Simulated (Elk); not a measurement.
# Which kernel shows the exciton? All-electron spectra of BaTe (Fm-3m), part 2 of 2

Wanted: ε₂ and ε(0) of BaTe (Fm-3m) at five levels, with cost.

Elk 11.2.3 (patched build); PBE with a scissors shift, linear response and BSE, all-electron APW+lo. Known limits of the many-body steps: not at the basis limit; bindings not settled in the k mesh.

So far. Step 8 (Adiabatic LDA kernel): ε(0) = 5.49, tallest peak 7.77 at 6.50 eV. Step 10 (BSE): ε(0) = 5.01, tallest peak 7.80 at 4.55 eV; lowest state 2.193 eV.

The database entry behind the starting cell differs from later determinations by our own check (about 0.2 % short), so it need not match the best structure at ambient conditions.

**11. BSE, triplet (no exchange term)**

Level of this step: Bethe-Salpeter equation on PBE with a scissors shift, all-electron APW+lo (Elk).

File elk.in:

```
tasks
  185
  186
  187

xctype
  20

rgkmax
  8.5

gmaxvr
  18.0

lmaxapw
  10

lmaxo
  8

nxlo
  2

lorbcnd
  .true.

autolinengy
  .true.

tshift
  .false.

ngridk
  4 4 4

vkloff
  0.05 0.15 0.25

nempty
  10

swidth
  0.00551

scissor
  0.02245

gmaxrf
  2.5

wplot
  231 100 0
  0.0 0.4246

optcomp
  1 1
  2 2
  3 3

nvbse
  3

ncbse
  3

hxbse
  .false.

sppath
  './'

avec
  -0.0000000000 6.6008133533 6.6008133533
  6.6008133533 -0.0000000000 6.6008133533
  6.6008133533 6.6008133533 -0.0000000000

atoms
  2
  'Ba.in'
  1
  0.0000000000 0.0000000000 0.0000000000
  'Te.in'
  1
  0.5000000000 0.5000000000 0.5000000000
```

Command:

```sh
> OMP_NUM_THREADS=4 elk > log
```

Numbers of over 12 decimals in the logs are rounded to 6 here.

Log:

```text
┌─────────────────────────────────┐
│ Elk code version 11.2.3 started │
└─────────────────────────────────┘

Info(readinput): the functional depends on the density's gradient
 muffin-tin radial points multiplied by    2.00000
 (not where nrmtscf is given)

┌────────────────────┐
│ Current task : 185 │
└────────────────────┘

Info(writehmlbse): setting up BSE Hamiltonian matrix
Info(hmldbse): 1 of 64 k-points
Info(hmldbse): 3 of 64 k-points
[... further progress lines ...]

Info(writehmlbse): BSE Hamiltonian matrix written to HMLBSE.OUT

┌────────────────────┐
│ Current task : 186 │
└────────────────────┘
Info(writeevbse): diagonalising the BSE Hamiltonian matrix

Info(writeevbse):
 BSE eigenvectors and eigenvalues written to EVBSE.OUT
 BSE eigenvalues written to EIGVAL_BSE.OUT

┌────────────────────┐
│ Current task : 187 │
└────────────────────┘

Info(dielectric_bse):
 dielectric tensor written to EPSILON_BSE_ij.OUT
 for components
  i = 1, j = 1
  i = 2, j = 2
  i = 3, j = 3

┌──────────────────┐
│ Elk code stopped │
└──────────────────┘
```

It took 60 s on 4 threads of Arm Neoverse V1, shared host; peak memory 0.21 GiB; 4.1 min of CPU time.

The lowest triplet lies at 2.164 eV; without spin-orbit coupling triplets are dark, so no spectrum is read.

**12. BSE, no direct term**

Changes to elk.in since step 11:

```diff
@@ -65,3 +65,3 @@
 
-hxbse
+hdbse
   .false.
```

Command:

```sh
> OMP_NUM_THREADS=4 elk > log
```

Log:

```text
┌─────────────────────────────────┐
│ Elk code version 11.2.3 started │
└─────────────────────────────────┘

Info(readinput): the functional depends on the density's gradient
 muffin-tin radial points multiplied by    2.00000
 (not where nrmtscf is given)

┌────────────────────┐
│ Current task : 185 │
└────────────────────┘

Info(writehmlbse): setting up BSE Hamiltonian matrix
Info(hmlxbse): 1 of 64 k-points
Info(hmlxbse): 2 of 64 k-points
[... further progress lines ...]

Info(writehmlbse): BSE Hamiltonian matrix written to HMLBSE.OUT

┌────────────────────┐
│ Current task : 186 │
└────────────────────┘
Info(writeevbse): diagonalising the BSE Hamiltonian matrix

Info(writeevbse):
 BSE eigenvectors and eigenvalues written to EVBSE.OUT
 BSE eigenvalues written to EIGVAL_BSE.OUT

┌────────────────────┐
│ Current task : 187 │
└────────────────────┘

Info(dielectric_bse):
 dielectric tensor written to EPSILON_BSE_ij.OUT
 for components
  i = 1, j = 1
  i = 2, j = 2
  i = 3, j = 3

┌──────────────────┐
│ Elk code stopped │
└──────────────────┘
```

Run time: 15 s. Hardware: 4 threads; peak memory 0.21 GiB; 74 s of CPU time.

ε(0) = 4.16, tallest peak 8.30 at 6.60 eV; lowest state 2.603 eV.

**13. BSE, fewer transitions**

Changes to elk.in since step 12:

```diff
@@ -60,9 +60,6 @@
 nvbse
-  3
+  2
 
 ncbse
-  3
-
-hdbse
-  .false.
+  2
```

Command:

```sh
> OMP_NUM_THREADS=4 elk > log
```

Log:

```text
┌─────────────────────────────────┐
│ Elk code version 11.2.3 started │
└─────────────────────────────────┘

Info(readinput): the functional depends on the density's gradient
 muffin-tin radial points multiplied by    2.00000
 (not where nrmtscf is given)

┌────────────────────┐
│ Current task : 185 │
└────────────────────┘

Info(writehmlbse): setting up BSE Hamiltonian matrix
Info(hmlxbse): 1 of 64 k-points
Info(hmlxbse): 2 of 64 k-points
[... further progress lines ...]

Info(writehmlbse): BSE Hamiltonian matrix written to HMLBSE.OUT

┌────────────────────┐
│ Current task : 186 │
└────────────────────┘
Info(writeevbse): diagonalising the BSE Hamiltonian matrix

Info(writeevbse):
 BSE eigenvectors and eigenvalues written to EVBSE.OUT
 BSE eigenvalues written to EIGVAL_BSE.OUT

┌────────────────────┐
│ Current task : 187 │
└────────────────────┘

Info(dielectric_bse):
 dielectric tensor written to EPSILON_BSE_ij.OUT
 for components
  i = 1, j = 1
  i = 2, j = 2
  i = 3, j = 3

┌──────────────────┐
│ Elk code stopped │
└──────────────────┘
```

Run time: 47 s. Hardware: 4 threads; peak memory 0.21 GiB.

ε(0) = 3.91, tallest peak 5.30 at 2.30 eV; lowest state 2.197 eV.

**14. BSE, beyond Tamm-Dancoff**

Changes to elk.in since step 13:

```diff
@@ -60,6 +60,9 @@
 nvbse
-  2
+  3
 
 ncbse
-  2
+  3
+
+bsefull
+  .true.
```

Command:

```sh
> OMP_NUM_THREADS=4 elk > log
```

Log:

```text
┌─────────────────────────────────┐
│ Elk code version 11.2.3 started │
└─────────────────────────────────┘

Info(readinput): the functional depends on the density's gradient
 muffin-tin radial points multiplied by    2.00000
 (not where nrmtscf is given)

┌────────────────────┐
│ Current task : 185 │
└────────────────────┘

Info(writehmlbse): setting up BSE Hamiltonian matrix
Info(hmlxbse): 1 of 64 k-points
Info(hmlxbse): 2 of 64 k-points
[... further progress lines ...]

Info(writehmlbse): BSE Hamiltonian matrix written to HMLBSE.OUT

┌────────────────────┐
│ Current task : 186 │
└────────────────────┘
Info(writeevbse): diagonalising the BSE Hamiltonian matrix

Info(writeevbse):
 BSE eigenvectors and eigenvalues written to EVBSE.OUT
 BSE eigenvalues written to EIGVAL_BSE.OUT

┌────────────────────┐
│ Current task : 187 │
└────────────────────┘

Info(dielectric_bse):
 dielectric tensor written to EPSILON_BSE_ij.OUT
 for components
  i = 1, j = 1
  i = 2, j = 2
  i = 3, j = 3

┌──────────────────┐
│ Elk code stopped │
└──────────────────┘
```

Elapsed: 2.1 min, on 4 threads; peak memory 0.23 GiB.

ε(0) = 5.02, tallest peak 7.82 at 4.50 eV; lowest state 2.192 eV.

**15. BSE, another G cutoff than the screening file's**

Changes to elk.in since step 14:

```diff
@@ -48,3 +48,3 @@
 gmaxrf
-  2.5
+  3.5
 
@@ -64,5 +64,2 @@
   3
-
-bsefull
-  .true.
```

Command:

```sh
> OMP_NUM_THREADS=4 elk > log
```

Log:

```text
┌─────────────────────────────────┐
│ Elk code version 11.2.3 started │
└─────────────────────────────────┘

Info(readinput): the functional depends on the density's gradient
 muffin-tin radial points multiplied by    2.00000
 (not where nrmtscf is given)

┌────────────────────┐
│ Current task : 185 │
└────────────────────┘

Info(writehmlbse): setting up BSE Hamiltonian matrix
Info(hmlxbse): 1 of 64 k-points
Info(hmlxbse): 3 of 64 k-points
[... further progress lines ...]

Error(getcfgq): the file is not of this copy's label : EPSINV.OUT
 make it anew with this program

Program received signal SIGSEGV: Segmentation fault - invalid memory reference.
```

It took 13 s on 4 threads; peak memory 0.23 GiB.

The run stopped with an error after 13 s.

The program's words: Error(getcfgq): the file is not of this copy's label : EPSINV.OUT make it anew with this program Program received signal SIGSEGV: Segmentation fault - invalid memory reference.

The fault put into this input: another G cutoff than the screening file's.

**16. The spectra together**

All on the shifted 4×4×4 mesh, broadened by 0.15 eV. Times are wall times on 4 threads of Arm Neoverse V1, shared host, good to a factor of about two. BSE times leave out the screening step.

```
                          level  ε(0)  tallest peak (eV)  height  lowest state (eV)  binding (eV)     time
          independent particles  6.12               6.40    8.68                  -             -    2.5 s
          RPA with local fields  5.31               6.50    7.58                  -             -     10 s
               bootstrap kernel  5.91               4.90    7.84                  -             -     10 s
           adiabatic LDA kernel  5.49               6.50    7.77                  -             -     15 s
                            BSE  5.01               4.55    7.80              2.193         0.402     71 s
BSE, triplet (no exchange term)     -                  -       -              2.164         0.431     60 s
            BSE, no direct term  4.16               6.60    8.30              2.603        -0.008     15 s
         BSE, fewer transitions  3.91               2.30    5.30              2.197         0.398     47 s
       BSE, beyond Tamm-Dancoff  5.02               4.50    7.82              2.192         0.403  2.1 min
```

**17. Summary of results**

```yaml
pbe_gap: 1.59 eV
tb09_gap: 2.24 eV (loop not fully converged; the shift rests on it)
lowest_exciton_bse: 2.19 eV (not settled in the k mesh)
kernel_nearest_to_bse: bootstrap kernel
```

Judged by the weight under ε₂ up to 1 eV above the direct gap, bootstrap kernel comes nearest to BSE (60 % of it); the others hold 56 % (independent particles), 46 % (adiabatic LDA kernel) and 42 % (RPA with local fields). BSE puts the lowest exciton at 2.19 eV, 0.40 eV under the least direct gap on this mesh; one mesh cell's Coulomb term is 0.44 eV, so the binding is not shown settled. Local fields lower ε(0) from 6.12 to 5.31. BSE gives 5.01 from its narrow window of bands, against 4.16 without the direct term. No kernel puts its tallest peak under the direct gap; smaller peaks under it are not judged by this test. The variant «triplet (no exchange term)» moves the lowest state by −0.029 eV. The variant «no direct term» moves the lowest state by +0.410 eV. The variant «fewer transitions» moves the lowest state by +0.004 eV. The variant «beyond Tamm-Dancoff» moves the lowest state by under 1 meV. The mesh is coarse, so peak shapes are jagged and only trends between levels carry over. The shifted mesh breaks the symmetry, so axes that should agree can differ.

[Paths, hosts, dates, memory and timing lines, banners, echoed tables and standing remarks are left out of the program output.]

[Logs are printed without paths, hosts, clocks, repeated set-up lines and the standing remarks that a program may print on its own settings, such as how far it seeks lower states.]

[Runs of the session that timed out or met a known fault of the program may be left out.]

[Hosts, paths, dates, database ids (printed as entryN), source tags and the programs' standing remarks are cut or masked in the printed files.]
